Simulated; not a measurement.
# What other settings do to the phonons of YbSn (P4/mmm)

Aim: a phonon run on YbSn (P4/mmm) at the usual settings, then tests of other inputs against it.

Main program and level: unnamed code; DFT PBEsol, scalar-relativistic, plane waves, PAW.

This is a report of a sequence of runs, with most program output left out.

## 1. Set-up

It takes space group P4/mmm (No. 123, tetragonal). Conventional cell: a = 3.387 Å, b = 3.387 Å, c = 4.380 Å, α = 90.00°, β = 90.00°, γ = 90.00°. Nearest to Yb lie 8 Sn at 3.25 Å and 4 Yb at 3.39 Å. Sn has 8 Yb at 3.25 Å and 4 Sn at 3.39 Å nearest. Farther neighbours are not listed.

## 2. Linear response at the zone centre

The cell comes from relaxations at this level that are not shown. The zone centre comes first: it holds the modes that light can see, as far as symmetry allows. No field response is asked, since the mesh shows no gap.

input.yaml

```yaml
crystal:
  lattice:
    - [3.3869774034, 0.0, 0.0]
    - [0.0, 3.3869774034, 0.0]
    - [0.0, 0.0, 4.3800751451]
  atoms:
    - { symbol: Yb, position: [0.5, 0.5, 0.5] }
    - { symbol: Sn, position: [0.0, 0.0, 0.0] }
kpoints:
  mp_grid: { grid: [12, 12, 12] }
hamiltonian:
  xc: pbesol
scf:
  occupations: { method: methfessel_paxton, width: 0.2 }
output:
  eigenvalues: true
phonons:
  method: dfpt
```

Started as:

```
> dft run input.yaml --threads 4 --pin off --max-ram 14336MiB --backend cpu --events-out ev --progress --plain --runs-dir out
```

Wall time 56 s (4 threads of Arm Neoverse V1, shared host); peak memory 1.5 GiB; 3.5 min of CPU time.

Numbers from this step:

```
volume per atom                                         : 25.12 Å³
gap on the k-mesh                                       : 0 eV
sum-rule residual before enforcement                    : 1.94e-5 eV/Å²
point group                                             : 4/mmm
highest optical mode at the zone centre (no LO-TO term) : 133.3 cm⁻¹
lowest optical zone-centre mode                         : 101.1 cm⁻¹
```

Patterns of degenerate modes are one choice out of their space. The modes at Γ (shares of kinetic energy by element, %):

```tsv
mode	frequency (cm⁻¹)	symmetry	Yb %	Sn %
1	0.0	acoustic	59	41
2	0.0	acoustic	59	41
3	0.0	acoustic	59	41
4	101.1	Eu	41	59
5	101.1	Eu	41	59
6	133.3	A2u	41	59
```

Displacements in mode 4 (101.1 cm⁻¹), the largest set to 1:
```
Yb1  0.00 -0.69  0.00
Sn2  0.00  1.00  0.00
```

Displacements in mode 6 (133.3 cm⁻¹), the largest set to 1:
```
Yb1  0.00  0.00 -0.69
Sn2  0.00  0.00  1.00
```

Before it was imposed, the acoustic sum rule was missed by 1.9e-5 eV/Å². Small misses are needed for a sound result but don't prove that mesh and cutoff are converged. The lowest optical mode is real, 101 cm⁻¹.

## 3. Phonons on a q mesh

Stability and thermal properties need the whole zone. Linear response on a 4×4×4 q mesh gives force constants as far as a supercell of that size would.

input.yaml, the sections that differ from step 2:

```yaml
phonons:
  method: dfpt
  qmesh: [4, 4, 4]
  temperatures: { t_max: 1000, t_step: 50 }
  qpath:
    path:
      - [[0.0, 0.0, 0.0], [0.0, 0.5, 0.0], [0.5, 0.5, 0.0], [0.0, 0.0, 0.0], [0.0, 0.0, 0.5], [0.0, 0.5, 0.5], [0.5, 0.5, 0.5], [0.0, 0.0, 0.5]]
      - [[0.0, 0.5, 0.0], [0.0, 0.5, 0.5]]
      - [[0.5, 0.5, 0.0], [0.5, 0.5, 0.5]]
    npoints: 10
# crystal, kpoints, hamiltonian, scf, output: as in step 2
```

Run time: 29 min. Hardware: 4 threads; peak memory 5.1 GiB.

Numbers from this step:

- sum-rule residual before enforcement: 6.31e-5 eV/Å²
- lowest frequency on the path: -16.55 cm⁻¹
- highest frequency on the path or at a solved wavevector: 139.2 cm⁻¹
- lowest mode on the q mesh (acoustic modes at Γ apart): -16.55 cm⁻¹

Frequencies (cm⁻¹) solved at each irreducible wavevector; negative means imaginary. Frequencies by wavevector, by row:

```tsv
q in reciprocal lattice units	star	mode 1	mode 2	mode 3	mode 4	mode 5	mode 6
0 0 0	1	0	0	0	101.1	101.1	133.3
0 0 0.25	2	37.7	37.7	55.8	93.6	93.6	130.1
0 0 -0.5	1	63.5	63.5	77.7	77.7	85.9	118.1
0 0.25 0	4	38.2	47.6	65.5	93.2	104.7	123.3
0 0.25 0.25	8	39.8	45.2	81.8	88.4	99.3	130.8
0 0.25 -0.5	4	47.1	56.4	70.7	80	114.5	128.9
0 -0.5 0	2	57	70.7	82.9	97.4	101.2	110.9
0 -0.5 0.25	4	44.1	54	82.6	87.9	117.9	130
0 -0.5 -0.5	2	-16.6	50	79	82.7	128.3	139.2
0.25 0.25 0	4	53.4	57.3	80	95.3	113.7	119.1
0.25 0.25 0.25	8	54.5	63.2	73.6	105.5	106	127.3
0.25 0.25 -0.5	4	46.7	67.1	79.7	91.2	116.1	130.8
0.25 -0.5 0	4	57.5	70.4	77.9	111.8	112.2	115.2
0.25 -0.5 0.25	8	50.2	76	79.2	104.2	115.5	127.3
0.25 -0.5 -0.5	4	44.9	76.6	85.1	94.5	118.7	133.7
-0.5 -0.5 0	1	60.7	60.7	69.8	111.6	125.6	125.6
-0.5 -0.5 0.25	2	71.3	71.3	74	115.5	115.5	122.6
-0.5 -0.5 -0.5	1	76.2	89.8	89.8	97	97	129.1
```

Symmetry leaves 18 wavevectors to solve. The lowest mode among them, the acoustic zeros apart, lies at q = (0, -0.5, -0.5) and is imaginary, 16.6i cm⁻¹, so the energy falls along it.

## 4. Test: finite displacements in the unit cell alone

The change under test: finite displacements in the unit cell alone. Against the base run the input also has a cap on SCF iterations.

input.yaml, the sections that differ from step 3:

```yaml
scf:
  occupations: { method: methfessel_paxton, width: 0.2 }
  max_iter: 90
phonons:
  method: fd
# crystal, kpoints, hamiltonian, output: as in step 3
```

The job ended after 0.03 s (4 threads; peak memory 0.031 GiB).

The input was rejected at the start.

The program's message: “Error: invalid value for `phonons.supercell`: required by the finite-displacement method on a deck with neither qmesh nor qpoints — the diagonal repeat sets the real-space truncation of the force cons …”

The fault put into the input: finite displacements without a supercell.

## 5. Test: response accuracy low

The change under test: response accuracy low. The key sets when the response loops end. Against the base run the input also has a 2×2×2 q mesh.

input.yaml, the sections that differ from step 4:

```yaml
scf:
  occupations: { method: methfessel_paxton, width: 0.2 }
phonons:
  method: dfpt
  qmesh: [2, 2, 2]
  temperatures: { t_max: 1000, t_step: 50 }
  qpath:
    path:
      - [[0.0, 0.0, 0.0], [0.0, 0.5, 0.0], [0.5, 0.5, 0.0], [0.0, 0.0, 0.0], [0.0, 0.0, 0.5], [0.0, 0.5, 0.5], [0.5, 0.5, 0.5], [0.0, 0.0, 0.5]]
      - [[0.0, 0.5, 0.0], [0.0, 0.5, 0.5]]
      - [[0.5, 0.5, 0.0], [0.5, 0.5, 0.5]]
    npoints: 10
  response_accuracy: low
# crystal, kpoints, hamiltonian, output: as in step 4
```

Elapsed: 4.4 min, on 4 threads; peak memory 1.4 GiB; 17 min of CPU time.

Numbers from this step:

```
sum-rule residual before enforcement                  : 5.22e-4 eV/Å²
lowest frequency on the path                          : -16.58 cm⁻¹
lowest mode on the q mesh (acoustic modes at Γ apart) : -16.58 cm⁻¹
```

Frequencies (cm⁻¹) solved at each irreducible wavevector; negative means imaginary. Frequencies by wavevector, by row:

```tsv
q in reciprocal lattice units	star	mode 1	mode 2	mode 3	mode 4	mode 5	mode 6
0 0 0	1	0	0	0	101.1	101.1	133.3
0 0 -0.5	1	63.5	63.5	77.7	77.7	85.9	118.1
0 -0.5 0	2	57	70.7	82.9	97.4	101.2	110.9
0 -0.5 -0.5	2	-16.6	50	79	82.7	128.3	139.2
-0.5 -0.5 0	1	60.7	60.7	69.8	111.6	125.6	125.6
-0.5 -0.5 -0.5	1	76.2	89.8	89.8	97	97	129.1
```

Patterns of degenerate modes are one choice out of their space. The modes at Γ (shares of kinetic energy by element, %):

```tsv
mode	frequency (cm⁻¹)	symmetry	Yb %	Sn %
1	0.0	acoustic	59	41
2	0.0	acoustic	59	41
3	0.0	acoustic	59	41
4	101.1	Eu	41	59
5	101.1	Eu	41	59
6	133.3	A2u	41	59
```

With response accuracy low the modes at Γ move by less than 0.1 cm⁻¹.

## 6. Summary of results

```json
{
 "highest optical mode at the zone centre (no LO-TO term), base": "133 cm⁻¹",
 "lowest optical zone-centre mode, base": "101 cm⁻¹",
 "highest optical mode at the zone centre (no LO-TO term), response accuracy low": "133 cm⁻¹",
 "lowest optical zone-centre mode, response accuracy low": "101 cm⁻¹"
}
```

In words: With finite displacements in the unit cell alone the run was refused at the start: finite displacements without a supercell. With response accuracy low the modes at Γ move by less than 0.1 cm⁻¹. The base run itself has imaginary modes: it ran to its end, but the structure is not a minimum. With no gap, or one that is small against the smearing, the frequencies hang on the k mesh and the smearing, most of all near Kohn anomalies. The phonon runs are without spin polarisation, although Yb often carries a moment. The 4f shell is treated without a U, so valence and screening may be off. Spin-orbit coupling is left out, which can matter for the heavy elements here. These are harmonic frequencies at zero temperature: anharmonic shifts, linewidths and thermal expansion are left out.

[Logs are printed without paths, hosts, clocks, repeated set-up lines and the standing remarks that a program may print on its own settings, such as how far it seeks lower states.]

[Hosts, paths, dates, database ids (printed as entryN), source tags and the programs' standing remarks are cut or masked in the printed files.]
